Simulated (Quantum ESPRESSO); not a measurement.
# Tuning a hybrid functional on GaP, part 3 of 3

How does the gap of GaP depend on the share of exact exchange in a hybrid functional?

Quantum ESPRESSO 7.5; DFT PBE, scalar-relativistic, plane waves, PseudoDojo norm-conserving pseudopotentials, table sr-pbe-0.4.1-standard (the session's first sound run).

So far. Step 6 (Hybrid run, α = 0.15): At α = 0.15 the gap is 2.445 eV, +275 meV from α = 0.1.

### Step 7. Hybrid run, α = 0.2

Level of this step: DFT PBE0-type hybrid, scalar-relativistic, plane waves, PseudoDojo norm-conserving pseudopotentials, table sr-pbe-0.4.1-standard (Quantum ESPRESSO).

Against step 6, at the same geometry, the exact exchange changes.

File scf.in:

```
&control
   calculation = 'scf'
   prefix = 'x'
   outdir = './tmp'
   pseudo_dir = './pseudo'
   tprnfor = .false.
   tstress = .false.
/
&system
   ibrav = 0
   nat = 2
   ntyp = 2
   ecutwfc = 80.0
   input_dft = 'pbe0'
   occupations = 'fixed'
   nbnd = 11
   nqx1 = 4
   nqx2 = 4
   nqx3 = 4
   ecutfock = 120
   exx_fraction = 0.2
/
&electrons
   conv_thr = 1.0d-08
   mixing_beta = 0.7
   electron_maxstep = 100
/
ATOMIC_SPECIES
 Ga     69.7230  Ga.upf
 P      30.9738  P.upf
CELL_PARAMETERS angstrom
     0.000000000    2.725250000    2.725250000
     2.725250000    0.000000000    2.725250000
     2.725250000    2.725250000    0.000000000
ATOMIC_POSITIONS crystal
 Ga     0.000000000   0.000000000   0.000000000
 P      0.750000000   0.750000000   0.750000000
K_POINTS automatic
 4 4 4 0 0 0
```

Command:

```sh
> OMP_NUM_THREADS=1 mpirun -n 4 pw.x -nk 4 -in scf.in > scf.out
```

Output:

```text
[banner, memory and clock lines left out]
Program PWSCF v.7.5

     IMPORTANT: XC functional enforced from input :
     Exchange-correlation= PBE0
                           (   6   4   8   4   0   0   0)
     EXX-fraction              =        0.25
     Any further DFT definition will be discarded
     Please, verify this is what you really want

     EXX fraction changed:   0.20
     Message from routine setup :
     BEWARE: nonlinear core correction is not consistent with hybrid XC
[...]
estimated scf accuracy    <          2.4E-09 Ry

     convergence has been achieved in   1 iterations

     Using ACE for calculation of exact exchange
     ACE projected onto    11 (nbndproj) and applied to    11 (nbnd) bands

!!   total energy              =    -161.52317645 Ry
     Harris-Foulkes estimate   =    -161.52317645 Ry
     est. exchange err (dexx)  =          6.5E-09 Ry
     - averaged Fock potential =       6.65441842 Ry
     + Fock energy (ACE)       =      -3.32721092 Ry

     EXX self-consistency reached

     XML data file, charge density, pseudopotentials, collected wavefunctions
```

The job ended after 48 s (4 MPI ranks of Arm Neoverse V1, shared host; peak memory 0.24 GiB).

At α = 0.2 the gap is 2.722 eV, +278 meV from α = 0.15.

### Step 8. Hybrid run, α = 0.25

Against step 7, at the same geometry, the exact exchange changes.

scf.in, as its differences from that of step 7:

```diff
@@ -20,3 +20,3 @@
    ecutfock = 120
-   exx_fraction = 0.2
+   exx_fraction = 0.25
 /
```

Output:

```text
[banner, memory and clock lines left out]
Program PWSCF v.7.5

     IMPORTANT: XC functional enforced from input :
     Exchange-correlation= PBE0
                           (   6   4   8   4   0   0   0)
     EXX-fraction              =        0.25
     Any further DFT definition will be discarded
     Please, verify this is what you really want

     EXX fraction changed:   0.25
     Message from routine setup :
     BEWARE: nonlinear core correction is not consistent with hybrid XC
[...]
estimated scf accuracy    <          1.4E-09 Ry

     convergence has been achieved in   1 iterations

     Using ACE for calculation of exact exchange
     ACE projected onto    11 (nbndproj) and applied to    11 (nbnd) bands

!!   total energy              =    -160.19583467 Ry
     Harris-Foulkes estimate   =    -160.19583467 Ry
     est. exchange err (dexx)  =          2.4E-09 Ry
     - averaged Fock potential =       8.30804129 Ry
     + Fock energy (ACE)       =      -4.15401921 Ry

     EXX self-consistency reached

     XML data file, charge density, pseudopotentials, collected wavefunctions
```

Elapsed: 54 s, on 4 MPI ranks; peak memory 0.24 GiB.

At α = 0.25 the gap is 3.004 eV, +281 meV from α = 0.2.

### Step 9. Hybrid run, α = 0.3

Against step 8, at the same geometry, the exact exchange changes.

scf.in, as its differences from that of step 8:

```diff
@@ -20,3 +20,3 @@
    ecutfock = 120
-   exx_fraction = 0.25
+   exx_fraction = 0.3
 /
```

Output:

```text
[banner, memory and clock lines left out]
Program PWSCF v.7.5

     IMPORTANT: XC functional enforced from input :
     Exchange-correlation= PBE0
                           (   6   4   8   4   0   0   0)
     EXX-fraction              =        0.25
     Any further DFT definition will be discarded
     Please, verify this is what you really want

     EXX fraction changed:   0.30
     Message from routine setup :
     BEWARE: nonlinear core correction is not consistent with hybrid XC
[...]
estimated scf accuracy    <          1.6E-09 Ry

     convergence has been achieved in   1 iterations

     Using ACE for calculation of exact exchange
     ACE projected onto    11 (nbndproj) and applied to    11 (nbnd) bands

!!   total energy              =    -158.86995158 Ry
     Harris-Foulkes estimate   =    -158.86995158 Ry
     est. exchange err (dexx)  =          2.1E-09 Ry
     - averaged Fock potential =       9.95761320 Ry
     + Fock energy (ACE)       =      -4.97880439 Ry

     EXX self-consistency reached

     XML data file, charge density, pseudopotentials, collected wavefunctions
```

Elapsed: 60 s, on 4 MPI ranks; peak memory 0.24 GiB; 4 min of CPU time.

At α = 0.3 the gap is 3.288 eV, +284 meV from α = 0.25.

### Step 10. Hybrid run, α = 0.35

The geometry of step 9 again, with the exact exchange changed.

scf.in, as its differences from that of step 9:

```diff
@@ -20,3 +20,3 @@
    ecutfock = 120
-   exx_fraction = 0.3
+   exx_fraction = 0.35
 /
```

Output:

```text
[banner, memory and clock lines left out]
Program PWSCF v.7.5

     IMPORTANT: XC functional enforced from input :
     Exchange-correlation= PBE0
                           (   6   4   8   4   0   0   0)
     EXX-fraction              =        0.25
     Any further DFT definition will be discarded
     Please, verify this is what you really want

     EXX fraction changed:   0.35
     Message from routine setup :
     BEWARE: nonlinear core correction is not consistent with hybrid XC
[...]
estimated scf accuracy    <          1.6E-09 Ry

     convergence has been achieved in   1 iterations

     Using ACE for calculation of exact exchange
     ACE projected onto    11 (nbndproj) and applied to    11 (nbnd) bands

!!   total energy              =    -157.54553393 Ry
     Harris-Foulkes estimate   =    -157.54553393 Ry
     est. exchange err (dexx)  =          7.8E-09 Ry
     - averaged Fock potential =      11.60310559 Ry
     + Fock energy (ACE)       =      -5.80155071 Ry

     EXX self-consistency reached

     XML data file, charge density, pseudopotentials, collected wavefunctions
```

Elapsed: 60 s, on 4 MPI ranks; peak memory 0.24 GiB.

At α = 0.35 the gap is 3.575 eV, +287 meV from α = 0.3.

### Step 11. Hybrid run, α = 0.4

Against step 10, at the same geometry, the exact exchange changes.

scf.in, as its differences from that of step 10:

```diff
@@ -20,3 +20,3 @@
    ecutfock = 120
-   exx_fraction = 0.35
+   exx_fraction = 0.4
 /
```

Output:

```text
[banner, memory and clock lines left out]
Program PWSCF v.7.5

     IMPORTANT: XC functional enforced from input :
     Exchange-correlation= PBE0
                           (   6   4   8   4   0   0   0)
     EXX-fraction              =        0.25
     Any further DFT definition will be discarded
     Please, verify this is what you really want

     EXX fraction changed:   0.40
     Message from routine setup :
     BEWARE: nonlinear core correction is not consistent with hybrid XC
[...]
estimated scf accuracy    <          1.4E-09 Ry

     convergence has been achieved in   1 iterations

     Using ACE for calculation of exact exchange
     ACE projected onto    11 (nbndproj) and applied to    11 (nbnd) bands

!!   total energy              =    -156.22258903 Ry
     Harris-Foulkes estimate   =    -156.22258903 Ry
     est. exchange err (dexx)  =          5.9E-09 Ry
     - averaged Fock potential =      13.24450237 Ry
     + Fock energy (ACE)       =      -6.62224839 Ry

     EXX self-consistency reached

     XML data file, charge density, pseudopotentials, collected wavefunctions
```

Wall time 68 s (4 MPI ranks); peak memory 0.24 GiB; 4.5 min of CPU time.

At α = 0.4 the gap is 3.866 eV, +291 meV from α = 0.35.

### Step 12. Hybrid run, α = 0.45

The geometry of step 11 again, with the exact exchange changed.

scf.in, as its differences from that of step 11:

```diff
@@ -20,3 +20,3 @@
    ecutfock = 120
-   exx_fraction = 0.4
+   exx_fraction = 0.45
 /
```

Output:

```text
[banner, memory and clock lines left out]
Program PWSCF v.7.5

     IMPORTANT: XC functional enforced from input :
     Exchange-correlation= PBE0
                           (   6   4   8   4   0   0   0)
     EXX-fraction              =        0.25
     Any further DFT definition will be discarded
     Please, verify this is what you really want

     EXX fraction changed:   0.45
     Message from routine setup :
     BEWARE: nonlinear core correction is not consistent with hybrid XC
[...]
estimated scf accuracy    <          5.6E-10 Ry

     convergence has been achieved in   1 iterations

     Using ACE for calculation of exact exchange
     ACE projected onto    11 (nbndproj) and applied to    11 (nbnd) bands

!!   total energy              =    -154.90112473 Ry
     Harris-Foulkes estimate   =    -154.90112473 Ry
     est. exchange err (dexx)  =          5.3E-09 Ry
     - averaged Fock potential =      14.88178019 Ry
     + Fock energy (ACE)       =      -7.44088810 Ry

     EXX self-consistency reached

     XML data file, charge density, pseudopotentials, collected wavefunctions
```

Elapsed: 73 s, on 4 MPI ranks; peak memory 0.24 GiB; 4.8 min of CPU time.

At α = 0.45 the gap is 4.159 eV, +294 meV from α = 0.4.

### Step 13. Summary of results

| Item | Value |
| --- | --- |
| α = 0.01 | gap 1.684 eV |
| α = 0.05 | gap 1.899 eV |
| α = 0.1 | gap 2.170 eV |
| α = 0.15 | gap 2.445 eV |
| α = 0.2 | gap 2.722 eV |
| α = 0.25 | gap 3.004 eV |
| α = 0.3 | gap 3.288 eV |
| α = 0.35 | gap 3.575 eV |
| α = 0.4 | gap 3.866 eV |
| α = 0.45 | gap 4.159 eV |

The gap grows almost linearly with the share α of exact exchange: E_g = 1.61 eV + 5.62 eV · α, with a largest miss of 18 meV. The exchange is unscreened, so its long-range part is mixed in too and converges slowly with the mesh. The gap is read on the 4×4×4 mesh, with exchange summed on 4×4×4 points; an extremum off the mesh would lower it, and a coarse exchange sum shifts gap and slope. Total energies of these runs are not comparable with the semilocal one. The pseudopotentials and their core corrections were made with PBE. Spin–orbit coupling is left out.

[Launcher and loader lines and one remark on files are left out of these logs.]

[Logs are printed without paths, hosts, clocks, repeated set-up lines and the standing remarks that a program may print on its own settings, such as how far it seeks lower states.]

[Hosts, paths, dates, database ids (printed as entryN), source tags and the programs' standing remarks are cut or masked in the printed files.]
